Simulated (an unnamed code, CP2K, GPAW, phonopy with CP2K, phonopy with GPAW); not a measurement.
# ZrS2 (P-3m1): bases and programs for finite displacements

Wanted: supercells of ZrS2 (P-3m1) of one size, with several sources of forces.

Program: the unnamed code. Level of theory: DFT LDA, scalar-relativistic, plane waves, PAW (first level). Results are calculated unless marked as measured.

Experimental background.

For ZrS2, trigonal layered 1T (bulk crystal), “High temperature equilibrium of 3D and 2D chalcogenide perovskites” (2022, arxiv:2212.01429) quotes earlier work: lattice constant a 3.663 Å [Literature value quoted for comparison; measurement temperature not given]; lattice constant c 5.821 Å [Literature value quoted for comparison; measurement temperature not given].

For ZrS2, 1T octahedral layered (bulk crystal), “Stress-Tuned Optical Transitions in Layered 1T-MX2 (M= Hf, Zr, Sn; X= S, Se) Crystals” (2022, arxiv:2210.12074) quotes earlier work: band gap (fundamental indirect gap, quoted from earlier experiment) 1.68 eV [Literature value; other experiments cited in the same table give 1.70 and 1.78 eV.].

This is a report of a sequence of runs, with most program output left out.

### 1. Starting point

The structure is trigonal, space group P-3m1 (No. 164). The conventional cell has a = 3.691 Å, b = 3.691 Å, c = 6.041 Å, α = 90.00°, β = 90.00°, γ = 120.00°. Nearest to Zr lie 6 S at 2.57 Å. S has 3 Zr at 2.57 Å nearest. Farther neighbours and most contacts between anions are not listed.

### 2. A first look

A cheap run with smearing and empty bands tells whether the crystal has a gap, which sets the smearing width and the k meshes later on.

The input, input.yaml:

```yaml
crystal:
  lattice:
    - [3.69138255, 0.0, 0.0]
    - [-1.84569127, 3.19683106, 0.0]
    - [0.0, 0.0, 6.04107701]
  atoms:
    - { symbol: Zr, position: [0.0, 0.0, 0.0] }
    - { symbol: S, position: [0.66666667, 0.33333333, 0.76209003] }
    - { symbol: S, position: [0.33333333, 0.66666667, 0.23790997] }
kpoints:
  mp_grid: { grid: [6, 6, 4] }
hamiltonian:
  xc: lda
scf:
  occupations: { method: gaussian, width: 0.1 }
output:
  forces: true
  stress: true
  eigenvalues: true
```

Started as:

```bash
$ dft run input.yaml --threads 4 --pin off --max-ram 17408MiB --backend cpu --events-out ev --progress --plain --runs-dir out
```

Wall time 0.61 s (4 threads of Arm Neoverse V1, shared host); peak memory 0.33 GiB; 1.8 s of CPU time.

Worked out from the results:

| Item | Value |
| --- | --- |
| pressure | -4.501 GPa |
| gap on the k-mesh | 0.9494 eV |
| volume per atom | 23.76 Å³ |

A gap of 0.95 eV opens on this mesh, so the crystal is taken as an insulator; the start stands at -4.5 GPa.

### 3. Relaxing the cell and atoms

Harmonic phonons need atoms free of forces, and the cell at zero pressure is wanted, so the reference level first brings cell and atoms to rest.

input.yaml, the sections that differ from step 2:

```yaml
kpoints:
  mp_grid: { grid: [9, 9, 4] }
scf:
  occupations: { method: gaussian, width: 0.02 }
relax:
  adjacent_minimum: "off"
  f_tol: 0.005
  max_steps: 80
  cell: { stress_tol: 0.05 }
# crystal, hamiltonian, output: as in step 2
```

The job ended after 5.4 s (4 threads; peak memory 0.39 GiB).

Step by step:

| step | energy less that of the first step (eV) | largest force component (eV/Å) | pressure (GPa) | volume (Å³) |
| --- | --- | --- | --- | --- |
| 1 | 0.0000 | 0.2990 | -4.56 | 71.29 |
| 2 | -0.0405 | 0.1379 | 3.16 | 62.18 |
| 3 | -0.0818 | 0.0181 | -0.34 | 64.49 |
| 4 | -0.0853 | 0.0182 | -0.04 | 63.22 |
| 5 | -0.0853 | 0.0006 | 0.00 | 63.32 |
| 6* | -0.0847 | 0.0007 | -0.01 | 63.32 |

Relaxation steps marked * repeat the geometry before them on a plane-wave basis chosen anew for their cell, so energy and pressure can jump there.

The run keeps the 12 symmetry operations that it works with, so distortions that break them were not tested.

| conventional cell, symmetrised | before | after | change |
| --- | --- | --- | --- |
| a (Å) | 3.691 | 3.596 | -2.6 % |
| b (Å) | 3.691 | 3.596 | -2.6 % |
| c (Å) | 6.041 | 5.655 | -6.4 % |
| volume (Å³/atom) | 23.76 | 21.11 | -11.2 % |

The atoms that moved most (Å, as changes of fractional coordinates times the final cell):

| atom | dx | dy | dz | length |
| --- | --- | --- | --- | --- |
| S3 | 0.000 | 0.000 | 0.106 | 0.106 |
| S2 | 0.000 | 0.000 | -0.106 | 0.106 |

The relaxed structure:

```
Zr S
1.0
     3.59586    0.00000    0.00000
    -1.79793    3.11411    0.00000
     0.00000    0.00000    5.65471
Zr S
1 2
Direct
  0.00000 0.00000 0.00000
  0.66667 0.33333 0.74335
  0.33333 0.66667 0.25665
```

Worked out from the results:

| Quantity | Value |
| --- | --- |
| pressure | -0.007659 GPa |
| gap on the k-mesh | 0.5146 eV |
| volume per atom | 21.11 Å³ |

### 4. Relaxing the cell and atoms

The search is taken up again on a mesh that suits the gap found.

input.yaml, the sections that differ from step 3:

```yaml
crystal:
  lattice:
    - [3.5958645818, -2.8e-09, 0.0]
    - [-1.7979322884, 3.1141100778, 0.0]
    - [0.0, 0.0, 5.6547130857]
  atoms:
    - { symbol: Zr, position: [0.0, 0.0, 0.0] }
    - { symbol: S, position: [0.6666666667, 0.3333333333, 0.7433513593] }
    - { symbol: S, position: [0.3333333333, 0.6666666667, 0.2566486407] }
kpoints:
  mp_grid: { grid: [9, 9, 6] }
# hamiltonian, scf, output, relax: as in step 3
```

Wall time 2.2 s (4 threads); peak memory 0.39 GiB; 8 s of CPU time.

Little changed from the start: no atom moved by 0.005 Å and no cell edge by 0.1 %.

Worked out from the results:

* pressure: -0.009155 GPa
* gap on the k-mesh: 0.5148 eV

### 5. Tight relaxation

Linear response wants forces and stress near zero, so the relaxation is tightened. Mesh or smearing change with it, which can move the cell a little.

Changes to input.yaml since step 4:

```diff
@@ -14,3 +14,3 @@
 scf:
-  occupations: { method: gaussian, width: 0.02 }
+  occupations: { method: fixed }
 output:
@@ -21,4 +21,4 @@
   adjacent_minimum: "off"
-  f_tol: 0.005
-  max_steps: 80
-  cell: { stress_tol: 0.05 }
+  f_tol: 0.001
+  max_steps: 60
+  cell: { stress_tol: 0.01 }
```

The job ended after 4.1 s (4 threads; peak memory 0.39 GiB; 15 s of CPU time).

Little changed from the start: no atom moved by 0.005 Å and no cell edge by 0.1 %.

Numbers from this step:

```
pressure          : 1.28e-4 GPa
gap on the k-mesh : 0.5115 eV
volume per atom   : 21.10 Å³
```

The pressure is down to 1.3e-4 GPa, small enough for phonons.

### 6. Reference phonons by linear response

Linear response needs no supercell and no finite shift, so it serves as the reference. The response to a field is asked too, for the Born charges and infrared strengths. Its interpolated bands hold the LO-TO term, so only solved modes are compared with the displaced cells.

The input, input.yaml:

```yaml
crystal:
  lattice:
    - [3.5956445973, -2.8e-09, 0.0]
    - [-1.7978222962, 3.1139195657, 0.0]
    - [0.0, 0.0, 5.6525227379]
  atoms:
    - { symbol: Zr, position: [0.0, 0.0, 0.0] }
    - { symbol: S, position: [0.6666666667, 0.3333333333, 0.7432274146] }
    - { symbol: S, position: [0.3333333333, 0.6666666667, 0.2567725854] }
kpoints:
  mp_grid: { grid: [10, 10, 6] }
hamiltonian:
  xc: lda
scf:
  occupations: { method: fixed }
output:
  eigenvalues: true
phonons:
  method: dfpt
  qmesh: [2, 2, 2]
  temperatures: { t_max: 1000, t_step: 50 }
  qpath:
    path:
      - [[0.0, 0.0, 0.0], [0.5, 0.0, 0.0], [0.33333333, 0.33333333, 0.0], [0.0, 0.0, 0.0], [0.0, 0.0, 0.5], [0.5, 0.0, 0.5], [0.33333333, 0.33333333, 0.5], [0.0, 0.0, 0.5]]
      - [[0.5, 0.0, 0.5], [0.5, 0.0, 0.0]]
      - [[0.33333333, 0.33333333, 0.5], [0.33333333, 0.33333333, 0.0]]
    npoints: 12
```

Wall time 2.4 min (4 threads); peak memory 1.3 GiB.

Numbers from this step:

```
gap on the k-mesh                                            : 0.4664 eV
sum-rule residual before enforcement                         : 2.39e-5 eV/Å²
miss of the charge sum rule                                  : 0.005261 e
estimated error of the dielectric tensor                     : 0.05703
estimated error of the Born charges                          : 0.06659 e
lowest frequency on the path                                 : 0 cm⁻¹
share of modes beyond 3i cm⁻¹ on the dense interpolated mesh : 0
mean frequency                                               : 219 cm⁻¹
Debye temperature (second moment)                            : 435 K
logarithmic mean frequency                                   : 197.5 cm⁻¹
highest optical zone-centre mode (no LO-TO term)             : 326.2 cm⁻¹
lowest optical zone-centre mode                              : 164.8 cm⁻¹
mean high-frequency dielectric constant                      : 11.26
largest Born charge in size (third of the trace)             : 5.434 e
```

Frequencies (cm⁻¹) at each irreducible wavevector; negative means imaginary. Frequencies by wavevector:

| q (fractions) | star | mode 1 | mode 2 | mode 3 | mode 4 | mode 5 | mode 6 | mode 7 | mode 8 | mode 9 |
| --- | --- | --- | --- | --- | --- | --- | --- | --- | --- | --- |
| 0 0 0 | 1 | 0 | 0 | 0 | 164.8 | 164.8 | 255.2 | 255.2 | 320.9 | 326.2 |
| 0 0 -0.5 | 1 | 32.11 | 32.11 | 65.28 | 170.9 | 170.9 | 253.2 | 253.2 | 315.1 | 347.9 |
| 0 -0.5 0 | 3 | 72.52 | 114.4 | 191.9 | 194.6 | 242.8 | 260.6 | 277.5 | 320.4 | 329.8 |
| 0 -0.5 -0.5 | 3 | 70.25 | 113.3 | 186.6 | 195.3 | 244.1 | 259.1 | 280 | 320.5 | 322.6 |

No LO-TO term; unit eigenvectors of the mass-weighted matrix. Modes at Γ, with each element's share of the kinetic energy:

| mode | frequency (cm⁻¹) | Zr % | S % |
| --- | --- | --- | --- |
| 1 | 0.0 | 59 | 41 |
| 2 | 0.0 | 59 | 41 |
| 3 | 0.0 | 59 | 41 |
| 4 | 164.7 | 41 | 59 |
| 5 | 164.7 | 41 | 59 |
| 6 | 255.2 | 0 | 100 |
| 7 | 255.2 | 0 | 100 |
| 8 | 320.9 | 0 | 100 |
| 9 | 326.2 | 41 | 59 |

Displacements in mode 4 (164.7 cm⁻¹), the largest set to 1:
```
Zr1  0.70  0.00  0.00
S2  -1.00  0.00  0.00
S3  -1.00  0.00  0.00
```

Displacements in mode 8 (320.9 cm⁻¹), the largest set to 1:
```
Zr1  0.00  0.00  0.00
S2   0.00  0.00 -1.00
S3   0.00  0.00  1.00
```

Transverse modes. Infrared lines, with heights relative to the strongest:

| position (cm⁻¹) | label | IR intensity ((D/Å)²/amu), degenerate modes summed, relative |
| --- | --- | --- |
| 165 | Eu | 100 |
| 255 | Eg | 0.0 |
| 321 | A1g | 0.0 |
| 326 | A2u | 5.0 |

The lowest mode on the 2×2×2 mesh, acoustic ones at Γ apart, lies at 32 cm⁻¹.

### 7. The level's own cell, GPAW LDA

A level has its own equilibrium cell, which is sought here. Plane waves don't move with the atoms and converge with the cutoff; the PAW setups add fixed atomic parts.

This step: DFT LDA, scalar-relativistic, plane waves, GPAW PAW setups (GPAW 26.7.0).

The input, relax.py:

```python
import os
import numpy as np
from ase.io import read, write
from gpaw import GPAW, PW, FermiDirac
from ase.constraints import FixSymmetry
from ase.optimize import BFGS
from ase.filters import FrechetCellFilter

def calculator(label):
    return GPAW(mode=PW(650), xc='LDA', kpts={'size': (9, 9, 6), 'gamma': True}, occupations=FermiDirac(0.01),
                convergence={'forces': 1e-4, 'density': 1e-7}, maxiter=200, txt=label + '.txt')

atoms = read('POSCAR')
atoms.set_constraint(FixSymmetry(atoms, symprec=1e-3))
atoms.calc = calculator('relax')
opt = BFGS(FrechetCellFilter(atoms), trajectory='relax.traj')
if not opt.run(fmax=0.002, steps=80):
    raise RuntimeError('relaxation not converged')
print('cell', atoms.cell.cellpar().round(4), 'volume per atom', round(atoms.get_volume() / len(atoms), 4))
```

The input, POSCAR:

```
Zr S 
 1.0000000000000000
     3.5956445973263818   -0.0000000028432018   -0.0000000000000000
    -1.7978222962009061    3.1139195656865160    0.0000000000000000
    -0.0000000000000000    0.0000000000000000    5.6525227379274803
 Zr  S  
   1   2
Direct
  0.0000000000000000 -0.0000000000000000  0.0000000000000000
  0.6666666666666667  0.3333333333333333  0.7432274145740260
  0.3333333333333334  0.6666666666666666  0.2567725854259740
```

Started as:

```bash
$ mpirun -n 4 gpaw python relax.py
```

Relaxation path:

| step | energy less that of the first step (eV) | largest force (eV/Å) | volume (Å³) |
| --- | --- | --- | --- |
| 1 | 0.0000 | 0.0498 | 63.29 |
| 2 | -0.0002 | 0.0307 | 63.23 |
| 3 | -0.0003 | 0.0097 | 63.11 |
| 4 | -0.0003 | 0.0094 | 63.10 |
| 5 | -0.0003 | 0.0015 | 63.02 |
| 6 | -0.0003 | 0.0011 | 63.02 |
| 7 | -0.0003 | 0.0028 | 62.99 |
| 8 | -0.0003 | 0.0022 | 62.98 |
| 9 | -0.0003 | 0.0005 | 62.97 |

| conventional cell, symmetrised | before | after | change |
| --- | --- | --- | --- |
| a (Å) | 3.596 | 3.590 | -0.2 % |
| b (Å) | 3.596 | 3.590 | -0.2 % |
| c (Å) | 5.653 | 5.641 | -0.2 % |
| volume (Å³/atom) | 21.10 | 20.99 | -0.5 % |

Final coordinates:

```cif
data_structure
_symmetry_space_group_name_H-M 'P 1'
_symmetry_Int_Tables_number 1
_cell_length_a 3.5902
_cell_length_b 3.5902
_cell_length_c 5.6411
_cell_angle_alpha 90.000
_cell_angle_beta 90.000
_cell_angle_gamma 120.000
_cell_volume 62.97
loop_
_atom_site_label
_atom_site_type_symbol
_atom_site_fract_x
_atom_site_fract_y
_atom_site_fract_z
_atom_site_occupancy
Zr1 Zr 0.00000 0.00000 0.00000 1
S2 S 0.66667 0.33333 0.74304 1
S3 S 0.33333 0.66667 0.25696 1
```

Worked out from the results:

```yaml
volume_per_atom: 20.99 Å³
```

Its volume is 0.5 % below that of the first level. The cutoff is raised for this step, since the stress converges more slowly than the forces and a low one would shrink the cell.

### 8. Forces on displaced supercells, GPAW LDA (own cell)

Moving one atom of a 2×2×2 supercell by 0.02 Å and reading all forces gives a row of force constants; symmetry keeps the number of cells small.

The input, forces.py:

```python
import os
import numpy as np
from ase.io import read, write
from gpaw import GPAW, PW, FermiDirac
from glob import glob
from ase.parallel import parprint, world

def calculator(label):
    return GPAW(mode=PW(500), xc='LDA', kpts={'size': (5, 5, 3), 'gamma': True}, occupations=FermiDirac(0.01),
                convergence={'forces': 1e-4, 'density': 1e-7}, maxiter=200, txt=label + '.txt')

forces = []
for name in sorted(glob('POSCAR-*')):
    atoms = read(name, format='vasp')
    atoms.calc = calculator(name.replace('POSCAR', 'disp'))
    forces.append(atoms.get_forces())
    parprint(name, 'energy', round(atoms.get_potential_energy(), 6), 'eV  largest force', round(float(abs(forces[-1]).max()), 5), 'eV/A', flush=True)
if world.rank == 0:
    np.save('forces.npy', np.array(forces))
```

The input, POSCAR:

```
Zr S 
 1.0000000000000000
     3.5902196122601451    0.0000000000000000    0.0000000000000000
    -1.7951098061300725    3.1092213893824034    0.0000000000000000
     0.0000000000000000    0.0000000000000000    5.6410685000000003
 Zr  S  
   1   2
Direct
  0.0000000000000000  0.0000000000000000  0.0000000000000000
  0.6666666666666666  0.3333333333333333  0.7430404000000000
  0.3333333333333333  0.6666666666666666  0.2569596000000000
```

The input, displace.py:

```python
import phonopy
from phonopy.interface.calculator import read_crystal_structure, write_supercells_with_displacements

cell, info = read_crystal_structure('POSCAR', interface_mode='vasp')
ph = phonopy.Phonopy(cell, supercell_matrix=[2, 2, 2], primitive_matrix='P')
ph.generate_displacements(distance=0.02)
write_supercells_with_displacements('vasp', ph.supercell, ph.supercells_with_displacements)
ph.save('phonopy_disp.yaml')
print(len(ph.supercells_with_displacements), 'displaced supercells of', len(ph.supercell), 'atoms')
```

Started as:

```bash
$ python displace.py
$ mpirun -n 4 gpaw python forces.py
```

Hardware: 4 MPI ranks.

The largest force components lie between 0.14 and 0.16 eV/Å.

(Continued in part 2 of 2.)

[Host names and launcher messages were left out of these logs when they were recorded.]

[Logs are printed without paths, hosts, clocks, repeated set-up lines and the standing remarks that a program may print on its own settings, such as how far it seeks lower states.]

[Hosts, paths, dates, database ids (printed as entryN), source tags and the programs' standing remarks are cut or masked in the printed files.]
